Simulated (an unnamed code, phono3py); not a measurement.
# NaCl (Fm-3m): lattice thermal conductivity, part 3 of 4

Wanted: κ(T), lifetimes and mean free paths for NaCl.

What experiment has found for this phase:
- thermal conductivity 7.1 W/m/K near room temperature (given in “Combining the AFLOW GIBBS and Elastic Libraries to efficiently and robustly screen thermo-mechanical properties of solids”, 2017, arXiv:1611.05714)
- thermal conductivity 7.1 W/m/K near room temperature (given in “Predicting the lattice thermal conductivity of solids by solving the Boltzmann transport equation: AFLOW - AAPL an automated, accurate and efficient framework”, 2017, arXiv:1611.05481)

unnamed code; DFT PBEsol, scalar-relativistic, plane waves, PAW.

So far, κ at 300 K (relaxation time) (W/m/K): step 6 (a cheap rung, third order supercell 2×2×2, atoms in the …) 12.3. The relaxed cell has a = 5.602 Å (conventional setting).

The database entry behind the starting cell differs from later determinations by our own check (an axis about 0.4 % short against later determinations), so it need not match the best structure at ambient conditions.

## Step 7: Anharmonic force constants and conductivity, third order supercell 3×3×3, atoms in the supercell 54

The supercell must be wider than twice the pair cutoff, and the number of displaced cells grows with the pairs inside it, which is where the cost lies.

Input file input.yaml:

```yaml
crystal:
  lattice:
    - [0.0, 2.8009524236, 2.8009524236]
    - [2.8009524236, 0.0, 2.8009524236]
    - [2.8009524236, 2.8009524236, 0.0]
  atoms:
    - { symbol: Na, position: [0.0, 0.0, 0.0] }
    - { symbol: Cl, position: [0.5, 0.5, 0.5] }
kpoints:
  mp_grid: { grid: [6, 6, 6] }
hamiltonian:
  xc: pbesol
scf:
  occupations: { method: fixed }
output:
  eigenvalues: true
phonons:
  method: fd
  dielectric: true
  qmesh: [6, 6, 6]
  temperatures: { t_max: 1000, t_step: 50 }
  qpath:
    path:
      - [[0.0, 0.0, 0.0], [0.5, 0.0, 0.5], [0.625, 0.25, 0.625]]
      - [[0.375, 0.375, 0.75], [0.0, 0.0, 0.0], [0.5, 0.5, 0.5], [0.5, 0.25, 0.75], [0.5, 0.0, 0.5]]
    npoints: 10
  third_order: { supercell: [3, 3, 3], pair_cutoff: 2.951 }
  lattice_thermal_conductivity:
    qmesh: [19, 19, 19]
    temperatures: [100.0, 150.0, 200.0, 300.0, 400.0, 500.0, 600.0, 800.0]
    isotope_mass_variance:
      - { species: Cl, variance: 0.0005827 }
      - { species: Na, variance: 0.0 }
```

On the command line:

```sh
$ dft run input.yaml --threads 8 --pin off --max-ram 16384MiB --backend cpu --events-out ev --progress --plain --runs-dir out
```

Numbers of over 12 decimals in the logs are rounded to 6 here.

The program printed:

```text
Warning: phonons.dielectric: true without phonons.rigid_motions: the static dielectric tensor ε⁰ will be withheld (ε∞, Z* and the rows of modes are given); for a crystal or a slab, whose only rigid motions are the translations, set phonons.rigid_motions: translations
Engine: dft, x86_64-unknown-linux-gnu
Pseudopotentials: kind: paw
Pseudopotential: Na, paw, valence charge 9, recommended cutoff 420 eV (normal), Na.paw
Pseudopotential: Cl, paw, valence charge 7, recommended cutoff 420 eV (normal), Cl.paw
Functional definition: PBEsol
  exchange = pbesol_x
  correlation = pbesol_c
Crystal: 12 atoms, lattice volume = 263.693 Å³
Basis set: ecut = 420 eV, 5123 PW (Γ), FFT grids on a1, −a1+a2+a3, −a1+a3, exchange–correlation on 54×144×96 points (8 copies of the dense FFT grid, shifted against one another)
Bands: 60, of which v1, the nominal top of the filled ones, is band 48 counted from 1 (47 counted from 0)
Symmetry: 24 space group operations
k-points: 16 of 36
Non-local potential: Na, projectors of the file, l = 0: 3, l = 1: 2, l = 2: 1
Non-local potential: Cl, projectors of the file, l = 0: 2, l = 1: 2, l = 2: 2
PAW form: soft (Blöchl's): semilocal exchange-correlation on the pseudo side does not see the compensation charge
PAW frozen core: Na, regenerated for the run's functional, and the local potential with it (the file was generated under x = pbe(κ = 0.804, μ = 0.219515), c = pbe(β = 0.066725))
PAW frozen core: Cl, regenerated for the run's functional, and the local potential with it (the file was generated under x = pbe(κ = 0.804, μ = 0.219515), c = pbe(β = 0.066725))
PAW one-centre angular grid: Na, 110 points (default); XC on 64 Gauss nodes
PAW one-centre angular grid: Cl, 110 points (default); XC on 64 Gauss nodes
Initial density: handed on by an earlier stage of this run
Initial wavefunctions: those handed on with the density
Functional: x = pbesol(κ = 0.804, μ = 0.123457), c = pbesol(β = 0.046)
SCF iter   1: F=—  HF=-15241.719792 eV  |F-HF|=—  |Δ(HF+E_count)|=         —  Δρ=7.92e-8  dr2=1.74e-11  ethr=1.00e-12  ⟨swp⟩=3.0  Hψ=2420  notcnv=0
preconditioner: auto → Resta (q_TF=auto, 2.305 Å⁻¹)  ε∞=2.2  [insulator: Δε(μ)=5.011 eV  Ē_g=19.476 eV  n_scr=60 (ndim 8)  ℏωp=21.0 eV  f_vac=0.018  ε∞_Penn≈2.2]
SCF iter   2: F=-15241.719792 eV  HF=-15241.719792 eV  |F-HF|=1.82e-12  |Δ(HF+E_count)|=  5.46e-12  Δρ=1.83e-8  dr2=8.02e-13  ethr=1.00e-12  ⟨swp⟩=3.0  Hψ=2560  notcnv=0
SCF 1 converged in 2 iterations: F = -15241.719792 eV  dr2 = 8.02e-13
[...]
Bands: 12, of which v1, the nominal top of the filled ones, is band 8 counted from 1 (7 counted from 0)
Symmetry: 48 space group operations
k-points: 30 of 216 (irreducible under 8 space group operations, time reversal used)
[...]
k-points: 13 of 36
[...]
k-points: 13 of 36 (time reversal used)
[...]
eigensolver tolerance schedule calibrated: the retry pair's looser diagonalisation under-reported the residual by θ = 0.70 (0.13/decade); ethr = c·dr2/N_el runs at the constant in force after the calibration composes with the one it found (an armed cap, an earlier calibration), c = 6.3e-2
[...]
eigensolver tolerance schedule calibrated: the retry pair's looser diagonalisation under-reported the residual by θ = 0.77 (0.13/decade); ethr = c·dr2/N_el runs at the constant in force after the calibration composes with the one it found (an armed cap, an earlier calibration), c = 5.6e-2
[...]
eigensolver tolerance schedule calibrated: the retry pair's looser diagonalisation under-reported the residual by θ = 0.70 (0.13/decade); ethr = c·dr2/N_el runs at the constant in force after the calibration composes with the one it found (an armed cap, an earlier calibration), c = 6.3e-2
[...]
eigensolver tolerance schedule calibrated: the retry pair's looser diagonalisation under-reported the residual by θ = 0.69 (0.12/decade); ethr = c·dr2/N_el runs at the constant in force after the calibration composes with the one it found (an armed cap, an earlier calibration), c = 6.4e-2
[...]
k-points: 12 of 36
[...]
eigensolver tolerance schedule calibrated: the retry pair's looser diagonalisation under-reported the residual by θ = 0.67 (0.12/decade); ethr = c·dr2/N_el runs at the constant in force after the calibration composes with the one it found (an armed cap, an earlier calibration), c = 6.7e-2
[...]
Symmetry: 96 space group operations
k-points: 10 of 36
[...]
eigensolver tolerance schedule calibrated: the retry pair's looser diagonalisation under-reported the residual by θ = 0.71 (0.13/decade); ethr = c·dr2/N_el runs at the constant in force after the calibration composes with the one it found (an armed cap, an earlier calibration), c = 6.2e-2
[...]
Symmetry: 72 space group operations
k-points: 7 of 36
[...]
eigensolver tolerance schedule calibrated: the retry pair's looser diagonalisation under-reported the residual by θ = 0.80 (0.14/decade); ethr = c·dr2/N_el runs at the constant in force after the calibration composes with the one it found (an armed cap, an earlier calibration), c = 5.4e-2
[...]
Bands: 270, of which v1, the nominal top of the filled ones, is band 216 counted from 1 (215 counted from 0)
Symmetry: 1296 space group operations
k-points: 3 of 8
[...]
Symmetry: 8 space group operations
k-points: 4 of 8
[...]
Symmetry: 4 space group operations
k-points: 5 of 8
[...]
k-points: 6 of 8
[...]
SCF 55 converged in 7 iterations: F = -68587.736865 eV  dr2 = 1.36e-10
[...]
k-points: 8
[...]
SCF 56 converged in 7 iterations: F = -68587.737007 eV  dr2 = 1.29e-10
[...]
SCF 57 converged in 7 iterations: F = -68587.737011 eV  dr2 = 1.25e-10
[...]
SCF 58 converged in 7 iterations: F = -68587.737550 eV  dr2 = 1.54e-10
[...]
```

Wall time 4.6 min (8 threads of AMD EPYC 7R43, shared host); peak memory 9.7 GiB.

The run was cut off at its time limit.

The program's message: “Warning: rende”

[end of part 3 of 4]

[Logs are printed without paths, hosts, clocks, repeated set-up lines and the standing remarks that a program may print on its own settings, such as how far it seeks lower states.]

[Hosts, paths, dates, database ids (printed as entryN), source tags and the programs' standing remarks are cut or masked in the printed files.]

[A step with changed settings may run another functional than the one named; its input shows which.]
